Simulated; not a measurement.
## Bilayer T-PtS2: surface electronic structure

Wanted: the bands by layer, the work function or ionisation potential, and valence spectra of bilayer T-PtS2. Spin–orbit coupling is left out of the bands unless a step names it.

Main program and level: unnamed code; DFT, PBE, plane-wave PAW, default files, scalar-relativistic.

Report form: the programs' logs are mostly left out.

### Step 1. The starting structure

It takes space group P-3m1 (No. 164, trigonal). The conventional cell has a = 3.543 Å, b = 3.543 Å, c = 5.039 Å, α = 90.00°, β = 90.00°, γ = 120.00°. Pt has 6 S at 2.34 Å nearest. S has 3 Pt at 2.34 Å nearest. Farther neighbours and most contacts between anions are not listed.

### Step 2. The crystal that the slab is cut from

The crystal itself, as given and without relaxation, is the reference for what the surface changes.

input.yaml

```yaml
crystal:
  lattice:
    - [3.5432, 0.0, 0.0]
    - [-1.7716, 3.0685012107, 0.0]
    - [0.0, 0.0, 5.0388]
  atoms:
    - { symbol: Pt, position: [0.0, 0.0, 0.0] }
    - { symbol: S, position: [0.6666666667, 0.3333333333, 0.773] }
    - { symbol: S, position: [0.3333333333, 0.6666666667, 0.227] }
kpoints:
  mp_grid: { grid: [12, 12, 6] }
scf:
  occupations: { method: fermi_dirac, width: 0.02 }
  n_extra_bands: 12
hamiltonian:
  xc: pbe
  pseudopotentials: { kind: paw }
output:
  forces: true
  stress: true
  efg: { contact_densities: true }
  dos:
    projected: true
    de: 0.05
    e_range: [-30, 12]
    nscf_kmesh: { grid: [12, 12, 8] }
```

Run with:

```
$ dft run input.yaml --threads 2 --pin off --max-ram 4096MiB --backend cpu --events-out ev --progress --plain --runs-dir out
```

Elapsed: 6.5 s, on 2 threads of Intel Xeon Platinum 8488C (Sapphire Rapids), shared host; peak memory 0.52 GiB; 11 s of CPU time.

This step gave:

- free energy: -14328.0576 eV
- Fermi energy: 11.44 eV
- symmetry operations: 12
- pressure: 11.60 GPa
- gap on the k-mesh: 0.8405 eV
- zero of energy: valence-band maximum
- share of occupied states in no projected shell: 0.0109 of the occupied states in the window

The spectra weight each projected shell by its atomic cross section (Dirac–Hartree–Slater) and angular factor, for linear light with the analyser at 10° from the polarisation. Broadening, on top of any smearing of the DOS itself: a Gaussian of 0.3 eV and a Lorentzian of 0.2 eV plus 0.08 times the binding energy (full widths), Fermi edge at 300 K. Curves are cut 10 eV under the photon energy, above any shell that the free atom's threshold puts out of reach, or at the lower edge of the window: 17.1 eV at 40.8 eV, 17.1 eV at 1486.7 eV, 17.1 eV at 2984.3 eV and 17.1 eV at 9251.7 eV. Dipole terms alone, which is rough above 3 keV; no background, satellites or final-state effects.

Share of each shell in the spectrum's area (%), by photon energy:

```csv
shell,40.8 eV,1486.7 eV,2984.3 eV,9251.7 eV
Pt 6s,0.0,1.0,1.4,4.3
Pt 5d,92.2,73.4,79.2,74.4
S 3s,4.9,17.7,16.0,19.9
S 3p,2.8,7.8,3.2,1.1
```

Cross sections used, in Mb an electron:

```csv
shell,40.8 eV,1486.7 eV,2984.3 eV,9251.7 eV
Pt 6s,0.012,2.6e-4,8.4e-5,1.1e-5
Pt 5d,3.1,0.0022,5.1e-4,2.2e-5
S 3s,0.21,9.8e-4,2.0e-4,1.0e-5
S 3p,0.14,2.5e-4,2.7e-5,5.0e-7
```

### Step 3. Relaxation

System of this step: PtS2. The cell holds 6 atoms: 4 S and 2 Pt. Cell: a = 3.543 Å, b = 3.543 Å, c = 22.326 Å, α = 90.0°, β = 90.0°, γ = 120.0°. It derives from PtS2. How the cell was made: sheets cut from a layered crystal; 2 sheets. Regions: L1, 1 atom (1 S); L2, 1 atom (1 Pt); L3, 1 atom (1 S); mid, 1 atom (1 S); rest, 2 atoms (1 Pt and 1 S). Vacuum lies along c.

The cut or typed positions aren't at rest, and spectra shift with geometry, so the relaxation comes first. A dispersion term is on, which sets the spacing of the sheets.

input.yaml

```yaml
crystal:
  lattice:
    - [3.5432, 0.0, 0.0]
    - [-1.7716, 3.068501211, 0.0]
    - [0.0, 0.0, 22.3264152]
  atoms:
    - { symbol: S, position: [0.333333333, 0.666666667, 0.664075046] }
    - { symbol: Pt, position: [0.0, 0.0, 0.612843911] }
    - { symbol: S, position: [0.666666667, 0.333333333, 0.561612775] }
    - { symbol: S, position: [0.333333333, 0.666666667, 0.438387225] }
    - { symbol: Pt, position: [0.0, 0.0, 0.387156089] }
    - { symbol: S, position: [0.666666667, 0.333333333, 0.335924954] }
kpoints:
  mp_grid: { grid: [6, 6, 1] }
scf:
  occupations: { method: fermi_dirac, width: 0.02 }
  n_extra_bands: 8
hamiltonian:
  xc: pbe
  pseudopotentials: { kind: paw }
  dispersion: d3bj
output:
  forces: true
  write_potential: true
  volumetric_format: []
relax:
  f_tol: 0.03
  max_steps: 45
  cell: { fix: [c, alpha, beta] }
```

Wall time 8.4 s (2 threads); peak memory 0.58 GiB.

The steps of the relaxation:

```csv
step,energy less that of the first step (eV),largest force component (eV/Å),pressure (GPa),volume (Å³)
1,0.0000,1.3611,3.69,242.74
2,-0.2469,0.2877,-0.24,241.61
3,-0.2660,0.0609,-0.13,245.14
4,-0.2667,0.0233,0.03,245.19
5*,-0.2669,0.0233,0.03,245.19
```

Relaxation steps marked * repeat the geometry before them on a plane-wave basis chosen anew for their cell, so energy and pressure can jump there.

The run keeps the 12 symmetry operations that it works with, so distortions that break them were not tested.

```csv
cell as run,before,after,change
a (Å),3.543,3.561,+0.5 %
b (Å),3.543,3.561,+0.5 %
```

The atoms that moved most (Å, along periodic axes as changes of fractional coordinates times the final cell, across vacuum about the mean position):

```csv
atom,dx,dy,dz,length
S3,0.000,0.000,-0.256,0.256
S4,0.000,0.000,0.256,0.256
Pt2,0.000,0.000,-0.191,0.191
Pt5,0.000,0.000,0.191,0.191
S6,0.000,0.000,0.093,0.093
S1,0.000,0.000,-0.093,0.093
```

The relaxed structure:

```xyz
6
Lattice="3.5610 0.0000 0.0000 -1.7805 3.0839 0.0000 0.0000 0.0000 22.3264" Properties=species:S:1:pos:R:3
S     0.0000    2.0560   14.7335
Pt    0.0000    0.0000   13.4917
S     1.7805    1.0280   12.2827
S     0.0000    2.0560   10.0438
Pt    0.0000    0.0000    8.8348
S     1.7805    1.0280    7.5929
```

A gap read on the k-mesh alone can miss the band edges.

Numbers from this step:

* free energy: -28658.5205 eV
* Fermi energy: 2.249 eV
* pressure: 0.02540 GPa
* gap on the k-mesh: 1.120 eV
* ionisation potential, upper face: 5.692 eV
* upper vacuum level less the lowest empty level (Kohn–Sham affinity): 4.572 eV
* ionisation potential, lower face: 5.692 eV

The relaxation ends with a largest force component of 0.023 eV/Å.

### Step 4. Layer-resolved bands, DOS and potential

This is the main run. States are solved along the surface zone's path and weighed by where they lie along the normal, since photoemission sees the top layers.

input.yaml

```yaml
crystal:
  lattice:
    - [3.561024357, 0.0, 0.0]
    - [-1.7805121785, 3.0839375566, 0.0]
    - [0.0, 0.0, 22.3264152]
  atoms:
    - { symbol: S, position: [0.3333333333, 0.6666666667, 0.6599141162] }
    - { symbol: Pt, position: [0.0, 0.0, 0.6042914612] }
    - { symbol: S, position: [0.6666666667, 0.3333333333, 0.5501402884] }
    - { symbol: S, position: [0.3333333333, 0.6666666667, 0.4498597116] }
    - { symbol: Pt, position: [0.0, 0.0, 0.3957085388] }
    - { symbol: S, position: [0.6666666667, 0.3333333333, 0.3400858838] }
kpoints:
  mp_grid: { grid: [12, 12, 1] }
scf:
  occupations: { method: fermi_dirac, width: 0.02 }
  n_extra_bands: 8
hamiltonian:
  xc: pbe
  pseudopotentials: { kind: paw }
output:
  forces: true
  write_potential: true
  volumetric_format: []
  efg: { contact_densities: true }
  dos:
    projected: true
    de: 0.05
    e_range: [-30, 12]
    method: { smearing: { sigma: 0.12, scheme: gaussian } }
  eigenstates:
    kpoints:
      - [0.33333333, 0.33333333, 0.0]
      - [0.31666667, 0.31666667, 0.0]
      - [0.3, 0.3, 0.0]
      - [0.28333333, 0.28333333, 0.0]
      - [0.26666667, 0.26666667, 0.0]
      - [0.25, 0.25, 0.0]
      # [... 40 more points ...]
      - [0.36666667, 0.26666667, 0.0]
      - [0.35, 0.3, 0.0]
    e_range: [-8.0, 6.0]
    unfold:
      supercell_matrix: [[1, 0, 0], [0, 1, 0], [0, 0, 1]]
      layers:
        axis: 3
        edges: [0.156765, 0.417962, 0.582038, 0.582485, 0.843235]
```

It took 12 s on 2 threads; peak memory 0.68 GiB; 23 s of CPU time.

Numbers from this step:

* free energy: -28656.3508 eV
* Fermi energy: 2.269 eV
* gap on the k-mesh: 0.7683 eV
* share of occupied states in no projected shell: 0.0103 of the occupied states in the window
* ionisation potential, upper face: 5.460 eV
* upper vacuum level less the lowest empty level (Kohn–Sham affinity): 4.742 eV
* ionisation potential, lower face: 5.460 eV
* gap on the path: 0.718 eV

A(k,E), total over k along the path and E. Zero: valence-band maximum.

Ten even steps from '_' (0.0 eV⁻¹) to '@' (8.9 eV⁻¹), each cell a mean:
```
........________::--::::--::::----::::--::......::--::......
____________________::------::__________......::..__________
____________________________________________________________
____________________________________________________________
____________________________________________________________
__....____....____..----==--::..........::::------::......__
--::::==--....========--::----==::----------==------::::::--
--::::::--==--......__________..::..__......______..::------
____..________..____________________..______________________
________________..................__________________________
______............______________..::....____________________
....::::::::==++********************==........____....::::..
====::..--------::::::------::::..::++**==..__....::--======
____::----::..____::--::....----..____::==++==------::..____
..--****==------::______________::----::--==**@@%%**++==::..
++--..______________..--====::________..::====::--::..--==++
==--::::..::..::++++++--..::++**==--------::......--==--====
..--++++========..______________::--::..::::------------::..
____..::--==--..................::::----::........::::--____
++====----======--..__......__..::==++++==++====----::::++++
==++++++++------++**############++--::::..__________....====
________________....__________............--::....::----..__
```
Columns: k along the path (Å⁻¹) from 0 to 2.78; rows upwards: E (eV) from -7.31 to 5.47.

A(k,E), top over k along the path and E. Zero: valence-band maximum.

Ten even steps from '_' (0.01 eV⁻¹) to '@' (3.35 eV⁻¹), each cell a mean:
```
........________..--::::::::::----::::::::......::--::......
____________________..::--::::____________....::..__________
____________________________________________________________
____________________________________________________________
____________________________________________________________
__..______..______..::------::............::::--::........__
::::::--::....--==------..::----::::::--::::--------::....::
--::....::----......__________..::..__......______..::------
____..________..____________________..______________________
________________........__..__....__________________________
______..........________________........____________________
....::::..::--++++++++======++++++++--......________....::::
====::..::----::....::------::....::==++==..____..::--======
____::----::______::::......::::..____..--++======--::..____
..::++**==------::______________::::--::--==**@@@@**++==::..
++--..______________..==++==::__________::----::--::..--==++
====::........::==++++--..::++**==------::........------====
..--==++======--..______________::--....::::------------::..
____..::::----....................::--==::..__......::--____
++==------======--..__......__..::--========------::::::++++
----------::::--==**############++--::::..__________....----
________________________________....__....::......::::::____
```
Columns: k along the path (Å⁻¹) from 0 to 2.78; rows upwards: E (eV) from -7.31 to 5.47.

A(k,E), middle over k along the path and E. Zero: valence-band maximum.

Values in eV⁻¹, 12 rows by 16 columns, each cell a mean:
```
0.32 0.32 0.10 0.03 0.09 0.45 0.63 0.57 0.32 0.38 0.57 0.54 0.57 0.59 0.30 0.32
0.01 0.01 0.01 0.01 0.01 0.02 0.13 0.05 0.01 0.01 0.02 0.02 0.03 0.02 0.01 0.01
0.03 0.03 0.02 0.03 0.03 0.24 0.63 0.44 0.17 0.07 0.12 0.29 0.33 0.18 0.08 0.03
0.72 0.87 0.86 0.86 1.00 1.08 0.62 0.80 1.03 0.90 0.86 0.87 0.86 0.96 0.82 0.67
0.47 0.29 0.32 0.37 0.31 0.10 0.05 0.07 0.15 0.28 0.24 0.07 0.03 0.05 0.33 0.50
0.03 0.09 0.26 0.35 0.46 0.53 0.63 0.56 0.52 0.36 0.25 0.04 0.02 0.02 0.03 0.03
0.72 0.48 0.68 1.24 1.45 1.57 1.93 1.67 1.43 1.55 1.06 0.55 0.48 0.59 0.63 0.75
0.60 1.13 1.07 0.55 0.60 0.81 0.49 0.72 0.75 0.54 0.71 1.25 1.09 0.76 0.71 0.56
0.77 0.40 0.11 0.14 0.22 0.72 0.72 0.77 0.54 0.44 0.71 0.83 1.18 1.29 0.85 0.83
0.80 1.04 1.13 1.20 0.89 0.15 0.05 0.07 0.49 0.73 0.59 0.69 0.53 0.68 0.91 0.78
0.76 1.02 0.98 1.02 0.79 0.43 0.32 0.35 0.62 1.05 1.14 1.00 1.06 1.03 1.02 0.88
1.27 1.19 0.99 0.62 0.72 1.02 1.11 1.08 0.89 0.58 0.69 0.69 0.41 0.57 0.93 1.21
```
Columns: k along the path (Å⁻¹) from 0 to 2.78; rows upwards: E (eV) from -7.31 to 5.47.

Peaks of A(k,E) at the labelled points: for each region the eleven nearest the zero at most, each over 6 % of that point's highest, and the highest may be left out; weight and spread sum the levels within three half widths or 0.3 eV, so near peaks share levels. Peaks of the spectral function, the first 40 of 99 rows:

```csv
point,weight on,E (eV),A (1/eV),weight near the peak,rms spread of levels (eV)
K,total,-6.01,13.37,3,0.061
K,total,-4.41,14.59,4,0.061
K,total,-4.29,14.44,4,0.061
K,total,-3.67,6.955,3,0.131
K,total,-3.39,12.55,3,0.131
K,total,-2.73,6.442,1,0
K,total,-1.87,12.69,2,0
K,total,-1.49,12.61,2,0
K,total,0.93,12.78,2,0
K,total,1.93,12.55,2,0
K,total,5.39,6.367,1,0
K,top,-5.99,5.701,1.199,0.058
K,top,-4.41,5.603,1.525,0.061
K,top,-4.29,5.456,1.525,0.061
K,top,-3.67,2.217,1.08,0.126
K,top,-3.39,4.792,1.08,0.126
K,top,-2.73,1.612,0.247,0
K,top,-1.87,4.645,0.731,0
K,top,-1.49,4.996,0.794,0
K,top,0.93,4.673,0.732,0
K,top,1.93,3.89,0.62,0
K,top,5.39,1.776,0.279,0
K,middle,-6.01,1.976,0.593,0.064
K,middle,-4.41,3.342,0.937,0.061
K,middle,-4.29,3.482,0.937,0.061
K,middle,-3.67,2.518,0.83,0.138
K,middle,-3.39,2.904,0.83,0.138
K,middle,-2.73,3.211,0.506,0
K,middle,-1.87,3.348,0.529,0
K,middle,-1.49,2.571,0.405,0
K,middle,0.93,3.377,0.528,0
K,middle,1.93,4.724,0.754,0
K,middle,5.39,2.801,0.44,0
Γ,total,-3.79,23.18,4,0.015
Γ,total,-2.33,6.543,1,0
Γ,total,-1.69,13.26,4,0.142
Γ,total,-1.41,13.51,6,0.232
Γ,total,-1.13,13.05,4,0.142
Γ,total,-0.21,6.465,1,0
Γ,total,1.99,12.84,2,0
```

The DOS has structure finer than the step of the table below, so its rows give means over 0.5 eV, whole bins alone (the curve runs from -17.1 to 5.11 eV). Peaks (eV: height): total -13.09: 10.2, -6.29: 9.23, -4.39: 9.22, -2.99: 11.5; S 3p -6.29: 4.09, -1.59: 4.66, -1.29: 4.93, 2.01: 4.57; Pt 5d -6.19: 4.80, -4.39: 5.01, -2.99: 8.29, 2.01: 2.06; S 3s -13.09: 8.71; Pt 6s -14.29: 0.427, -13.89: 0.380, -6.79: 0.487, -2.99: 0.483.

* holds the states left over by the projection beside any projected weight of its own. DOS against E, zero at the valence-band maximum; means over each step; values in states/eV/cell:

```csv
E (eV),total,S 3p,Pt 5d,S 3s,Pt 6s,Pt 6p*
-16.0,0,0,0,0,0,0
-15.5,0.0891,0.00194,5.9e-4,0.0534,0.0329,3.8e-5
-15.0,0.707,0.0257,0.00642,0.441,0.233,8.1e-4
-14.5,1.39,0.0751,0.0225,0.920,0.370,0.00291
-14.0,1.90,0.0995,0.0804,1.40,0.311,0.00566
-13.5,3.48,0.118,0.368,2.76,0.215,0.00880
-13.0,7.14,0.146,0.771,6.11,0.0796,0.0184
-12.5,1.27,0.0137,0.115,1.14,5.0e-4,0.00276
-12.0,0.0117,1.4e-4,2.6e-4,0.0112,1.3e-6,3.1e-5
-11.5,0,0,0,0,0,0
-11.0,0,0,0,0,0,0
-10.5,0,0,0,0,0,0
-10.0,0,0,0,0,0,0
-9.5,0,0,0,0,0,0
-9.0,0,0,0,0,0,0
-8.5,0,0,0,0,0,0
-8.0,7.2e-4,4.0e-4,2.0e-4,1.3e-5,1.1e-4,6.3e-6
-7.5,0.638,0.351,0.175,0.0143,0.0912,0.00603
-7.0,3.45,1.88,1.11,0.0821,0.341,0.0337
-6.5,6.08,2.85,2.84,0.114,0.215,0.0591
-6.0,7.59,3.19,4.08,0.131,0.109,0.0760
-5.5,4.91,2.35,1.93,0.323,0.238,0.0670
-5.0,4.04,1.82,1.85,0.163,0.149,0.0567
-4.5,7.49,2.88,4.05,0.350,0.104,0.101
-4.0,4.89,1.50,3.16,0.117,0.0439,0.0693
-3.5,2.27,0.797,1.37,0.0320,0.0321,0.0330
-3.0,8.66,2.35,5.68,0.209,0.312,0.106
-2.5,4.11,2.07,1.73,0.146,0.0973,0.0717
-2.0,5.40,3.23,1.92,0.100,0.0447,0.105
-1.5,6.42,4.36,1.83,0.0788,0.0278,0.122
-1.0,4.41,3.29,0.980,0.0334,0.0142,0.0932
-0.5,1.15,0.867,0.227,0.0209,0.00330,0.0286
0.0,0.487,0.391,0.0623,0.0187,0.00603,0.00847
0.5,0.244,0.127,0.0901,0.0175,2.6e-4,0.00837
1.0,3.39,1.85,1.21,0.202,0.00480,0.122
1.5,5.67,3.49,1.75,0.171,0.0301,0.228
2.0,5.59,3.64,1.62,0.133,0.0183,0.186
2.5,1.10,0.746,0.320,0.0143,3.6e-4,0.0220
3.0,0.00188,0.00131,5.5e-4,0,0,2.4e-5
3.5,0,0,0,0,0,0
4.0,5.3e-4,0,0,0,7.4e-6,5.2e-4
4.5,0.172,0.0169,0.00115,0.00603,0.0294,0.118
```

(Continued in part 2 of 2.)

[Logs are printed without paths, hosts, clocks, repeated set-up lines and the standing remarks that a program may print on its own settings, such as how far it seeks lower states.]

[Hosts, paths, dates, database ids (printed as entryN), source tags and the programs' standing remarks are cut or masked in the printed files.]

[Maps of the electrostatic potential energy from the program leave out the sawtooth potential of an applied field or a dipole correction, so their vacuum need not be flat; work functions include it.]
